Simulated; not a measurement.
# Quasiparticle gap of SbAsO3 (layers cut from the bulk crystal), part 2 of 2

Aim: the quasiparticle gap of SbAsO3 (layers cut from the bulk crystal), starting from PBEsol.

PBEsol, then G0W0 on it, plane waves, PAW. Known limits of the many-body steps: finite bands, screening cutoff and k mesh; no spin-orbit coupling in G0W0; screening cutoff under 40 eV in some runs; crude mesh.

So far. Step 2 (The PBEsol band structure): Over mesh and path the gap is 3.871 eV, from k = (0.500, 0.350, 0.000) to k = (0.500, 0.400, 0.000). The least direct gap found is 3.893 eV, at k = (0.500, 0.400, 0.000). On the 4×4×1 mesh alone the same run gives 3.921 eV, so that mesh misses an edge of PBEsol: 3.921 − 3.871 = +0.050 eV. The program's warnings for this run: xc potential rough in thin density.

### Step 4. Spin-orbit coupling in PBEsol

This run has two-component orbitals with spin-orbit coupling.

This step: DFT, PBEsol with spin-orbit coupling, plane waves, PAW; PAW set soft_1.

Contents of input.yaml:

```yaml
crystal:
  lattice:
    - [5.2690735932, -0.0454339763, 0.0]
    - [0.3485253176, 4.3476423212, 0.0]
    - [0.0, 0.0, 31.6]
  atoms:
    - { symbol: As, position: [0.7388045423, 0.0364389266, 0.4339077343] }
    - { symbol: O, position: [0.823777598, 0.6308658995, 0.4359323412] }
    - { symbol: O, position: [0.0553872955, 0.0962318388, 0.4524020308] }
    - { symbol: Sb, position: [0.1809304909, 0.530873571, 0.4577152474] }
    - { symbol: O, position: [0.5621000733, 0.0798897641, 0.4826491518] }
    - { symbol: O, position: [0.0621000733, 0.5798897641, 0.5173508482] }
    - { symbol: Sb, position: [0.6809304909, 0.030873571, 0.5422847526] }
    - { symbol: O, position: [0.5553872955, 0.5962318388, 0.5475979692] }
    - { symbol: O, position: [0.323777598, 0.1308658995, 0.5640676588] }
    - { symbol: As, position: [0.2388045423, 0.5364389266, 0.5660922657] }
  periodic: [true, true, false]
kpoints:
  mp_grid: { grid: [4, 4, 1] }
  band_path:
    path:
      - [0.0, 0.0, 0.0]
      - [0.5, 0.0, 0.0]
      - [0.5, 0.5, 0.0]
      - [0.0, 0.5, 0.0]
      - [0.5, 0.35, 0.0]
      - [0.5, 0.4, 0.0]
    npoints: 1
hamiltonian:
  xc: pbesol
  pseudopotentials: { kind: paw_fr, paw: { folder: soft_1 }, xc_functional: pbe }
scf:
  occupations: { method: fixed }
  n_extra_bands: 14
magnetization:
  noncollinear: true
  spin_orbit: true
output:
  eigenvalues: true
```

Started as:

```sh
dft run input.yaml --threads 4 --pin off --max-ram 17510MiB --backend cpu --events-out ev --progress --plain --runs-dir out
```

Numbers of over 12 decimals in the logs are rounded to 6 here.

Output:

```text
[...]
non-collinear run that drives no moment, with spin-orbit: no starting moment large enough to seed its density (crystal.atoms[].spin), no starting occupations that ask for one, no magnetisation constraint and no magnetic field, so the semilocal B_xc is pinned to zero
Crystal: 10 atoms, lattice volume = 724.395 Å³
Basis set: ecut = 420 eV, 14147 PW (Γ)
Bands: 110, of which v1, the nominal top of the filled ones, is band 96 counted from 1 (95 counted from 0)
Symmetry: 2 space group operations + 2 with time reversal
[...]
k-points: 10 of 16 (time reversal used)
Projection manifold: j_resolved (fully-relativistic pseudo-atomic orbitals)
[...]
SCF iter   1: F=—  HF=-25818.604101 eV  |F-HF|=—  |Δ(HF+E_count)|=         —  Δρ=6.60e-2  dr2=3.35e1  dr2_m=0.00e0 (ungated)  ethr=3.10e-3  |M|=0.00e0 ∫|m|=0.00e0 μB  |m|>n=0.0e0 m-floor=0.0e0 τ_xc=0.0e0  β_m=0.30  ⟨swp⟩=6.6  Hψ=5272  notcnv=0  defer=97
[...]
spin=Noncollinear: Resta preconditioning applied to the charge; magnetization (m_x, m_y, m_z) channels mix plain (no charge-response kernel on spin).
SCF iter   2: F=—  HF=-25810.144189 eV  |F-HF|=—  |Δ(HF+E_count)|=    8.46e0  Δρ=1.89e-2  dr2=1.97e0  dr2_m=0.00e0 (ungated)  ethr=3.10e-3  |M|=0.00e0 ∫|m|=0.00e0 μB  |m|>n=0.0e0 m-floor=0.0e0 τ_xc=0.0e0  β_m=0.33  ⟨swp⟩=5.1  Hψ=2441  notcnv=0  defer=93
[...]
SCF iter  11: F=-25809.694711 eV  HF=-25809.694711 eV  |F-HF|=1.18e-8  |Δ(HF+E_count)|=   2.76e-7  Δρ=1.54e-6  dr2=1.36e-8  dr2_m=0.00e0 (ungated)  ethr=1.04e-10  |M|=0.00e0 ∫|m|=0.00e0 μB  |m|>n=0.0e0 m-floor=0.0e0 τ_xc=0.0e0  ⟨swp⟩=24.3  Hψ=6531  notcnv=0
SCF 1 converged in 11 iterations: F = -25809.694711 eV  dr2 = 1.36e-8
[...]
SCF converged after 11 iterations
Magnetization: |M| = 0.0000 μB,  M = (+0.0000, +0.0000, +0.0000) μB
Absolute magnetization: 0.0000 μB (∫|m|)
  site 0: m = (+0.0000, +0.0000, +0.0000) μB, |m| = 0.0000 μB  (R = 0.74 Å)
  site 1: m = (+0.0000, +0.0000, +0.0000) μB, |m| = 0.0000 μB  (R = 0.74 Å)
  site 2: m = (+0.0000, +0.0000, +0.0000) μB, |m| = 0.0000 μB  (R = 0.74 Å)
  site 3: m = (+0.0000, +0.0000, +0.0000) μB, |m| = 0.0000 μB  (R = 0.82 Å)
  site 4: m = (+0.0000, +0.0000, +0.0000) μB, |m| = 0.0000 μB  (R = 0.74 Å)
  site 5: m = (+0.0000, +0.0000, +0.0000) μB, |m| = 0.0000 μB  (R = 0.74 Å)
  site 6: m = (+0.0000, +0.0000, +0.0000) μB, |m| = 0.0000 μB  (R = 0.82 Å)
  site 7: m = (+0.0000, +0.0000, +0.0000) μB, |m| = 0.0000 μB  (R = 0.74 Å)
  site 8: m = (+0.0000, +0.0000, +0.0000) μB, |m| = 0.0000 μB  (R = 0.74 Å)
  site 9: m = (+0.0000, +0.0000, +0.0000) μB, |m| = 0.0000 μB  (R = 0.74 Å)
Free energy (F): -25809.694711 eV
[...]
Internal energy: -25809.694711 eV  (E = F + TS)
E sigma→0 (E₀):  -25809.694711 eV
Fermi energy:    -5.985656 eV
[...]
--- Band table (eV; the first three rows and the last of 10) ---
  k-point 0: bands = [... 92 lower, -6.0276, -6.0276, -5.9857, -5.9857, -1.7602 (-1.7602°), -1.7602 (-1.7602°), -1.5546 (-1.5545°), -1.5546 (-1.5545°), ... 10 higher]
  k-point 1: bands = [... 92 lower, -6.2327, -6.2119, -6.1815, -6.1742, -1.6816, -1.6627, -1.5386, -1.5335, ... 10 higher]
  k-point 2: bands = [... 92 lower, -6.1713, -6.1713, -6.1613, -6.1613, -1.8953, -1.8953, -1.8407, -1.8407, ... 10 higher]
  k-point 9: bands = [... 92 lower, -6.2612, -6.2612, -6.0437, -6.0437, -2.1454, -2.1454, -1.7807, -1.7807, ... 10 higher]
  ° read free of the cell's end (the report's vacuum.weakly_bound_levels)
```

Run time: 2.2 min. Hardware: 4 threads of Arm Neoverse V2, shared host; peak memory 5.4 GiB.

Numbers from this step:

- gap: 3.793 eV
- valence top at: k = (0.500, 0.350, 0.000)
- conduction bottom at: k = (0.500, 0.400, 0.000)
- least direct gap: 3.812 eV
- cell height: 31.60 Å
- thickness between outer atoms: 4.177 Å
- ionisation potential (top face): 5.967 eV
- electron affinity (top face): 2.175 eV

Over mesh and listed points the gap is 3.793 eV, from k = (0.500, 0.350, 0.000) to k = (0.500, 0.400, 0.000). The least direct gap found is 3.812 eV, at k = (0.500, 0.350, 0.000). On the 4×4×1 mesh alone the same run gives 3.840 eV, so that mesh misses an edge of PBEsol+SOC: 3.840 − 3.793 = +0.047 eV. PBEsol+SOC against PBEsol: 3.793 − 3.871 = −0.078 eV, with the same mesh, set of files (read in its fully relativistic form for the spin-orbit run) and cutoff, and both edges at the same k points. The spin-orbit run sees mesh and listed points alone, so its gap is an upper bound: the coupling can move an edge off these points, the more so as this crystal has no centre of inversion, and the change over the zone, its sign included where it is small, is not known.

### Step 5. The runs together

Each gap is the least one over the points named; times are wall times on shared hosts, not benchmarks. A G0W0 time includes the run's own self-consistent start. Runs with listed points see these and the mesh alone, so an edge that moves elsewhere is missed. Rows marked * are further runs, not shown as steps, whose inputs differ from the G0W0 step on the same start in the columns given; solver thresholds can differ too.

```tsv
level	mesh	files, cutoff	bands summed, screening	points	gap (eV)	valence top	conduction bottom	least direct gap (eV)	time
PBEsol	4×4×1	soft_1 PAW, 420 eV	-	mesh and path	3.871	(0.500, 0.350, 0.000)	(0.500, 0.400, 0.000)	3.893	33 s
PBEsol+SOC	4×4×1	soft_1 PAW, 420 eV	-	mesh and listed points	3.793	(0.500, 0.350, 0.000)	(0.500, 0.400, 0.000)	3.812	2.2 min
G0W0@PBEsol*	2×4×1	soft_1 PAW, 420 eV	291, 28 eV	all 6 irreducible mesh points	6.016	(-0.500, 0.000, 0.000)	(-0.500, -0.500, 0.000)	6.044	100 s
G0W0@PBEsol	2×4×1	soft_1 PAW, 420 eV	629, 50 eV	all 6 irreducible mesh points	5.884	(-0.500, 0.000, 0.000)	(-0.500, -0.500, 0.000)	5.930	6.4 min
```

### Step 6. Results

```yaml
pbesol_gap_over_mesh_and_path: 3.871 eV, from k = (0.500, 0.350, 0.000) to k = (0.500, 0.400, 0.000)
g0w0_pbesol_gap_over_all_6_irreducible_mesh_points: 5.884 eV, from k = (-0.500, 0.000, 0.000) to k = (-0.500, -0.500, 0.000)
pbesol_soc_gap_over_mesh_and_listed_points: 3.793 eV
gw_settings: 2×4×1 mesh, 581 empty bands, screening to 50 eV, PAW set soft_1 files
known_limits: finite bands, screening cutoff and k mesh; no spin-orbit coupling in G0W0; screening cutoff under 40 eV in some runs; crude mesh
```

What this shows: Over all 6 irreducible mesh points the G0W0 gap is 5.884 eV, from k = (-0.500, 0.000, 0.000) to k = (-0.500, -0.500, 0.000). The PBEsol gap of this run on the mesh is 3.921 eV. The two states that bound the G0W0 gap lie that far apart at the start, so the correction of the gap is 5.884 − 3.921 = +1.963 eV. The valence state moves by −6.681 − (−5.996) = −0.685 eV and the conduction state by −0.796 − (−2.075) = +1.279 eV, on the run's own scale; how far single levels stand from their limit in bands is not shown. Over mesh and path, PBEsol puts the valence top at k = (0.500, 0.350, 0.000) and conduction bottom at k = (0.500, 0.400, 0.000), where no G0W0 correction was computed. The G0W0 gap over the whole zone is therefore not known from this run; at its settings it can only be equal to or under the 5.884 eV found, and no correction is carried over from another point. For the start itself the gap is 3.871 eV over mesh and path and 3.921 eV on the mesh of the G0W0 run, in runs that differ in mesh (4×4×1 and 2×4×1). From 291 bands and 28 eV to 629 bands and 50 eV the gap moves by 5.884 − 6.016 = −0.132 eV; bands and screening cutoff rise together, so their parts are not told apart. Two runs can't test a law of convergence, so the limit is not known. PBEsol+SOC against PBEsol: 3.793 − 3.871 = −0.078 eV, with the same mesh, set of files (read in its fully relativistic form for the spin-orbit run) and cutoff, and both edges at the same k points. The spin-orbit run sees mesh and listed points alone, so its gap is an upper bound: the coupling can move an edge off these points, the more so as this crystal has no centre of inversion, and the change over the zone, its sign included where it is small, is not known. What spin-orbit coupling does to the G0W0 levels was not computed, so no sum with the G0W0 gap is formed. The G0W0 runs are scalar-relativistic. No pair of G0W0 runs that differ in the mesh alone is shown (2×4×1 is a supercell whose nearest images lie 11 Å apart), so the error from the mesh is not known here. G0W0 is shown with one set of atomic data (soft_1 PAW), so the error from the files is not known here. A screening cutoff under 40 eV is crude: G0W0@PBEsol with 291 bands at 28 eV. The 2×4×1 mesh is crude for this cell: the images of its supercell lie only 11 Å apart.

[Paths, hosts, dates, memory and timing lines, banners, echoed tables and standing remarks are left out of the program output.]

[Logs are printed without paths, hosts, clocks, repeated set-up lines and the standing remarks that a program may print on its own settings, such as how far it seeks lower states.]

[Runs of the session that timed out or met a known fault of the program may be left out.]

[Cells called generated may have been cut or substituted from an entry of the Crystallography Open Database or the Materials Project.]

[Hosts, paths, dates, database ids (printed as entryN), source tags and the programs' standing remarks are cut or masked in the printed files.]
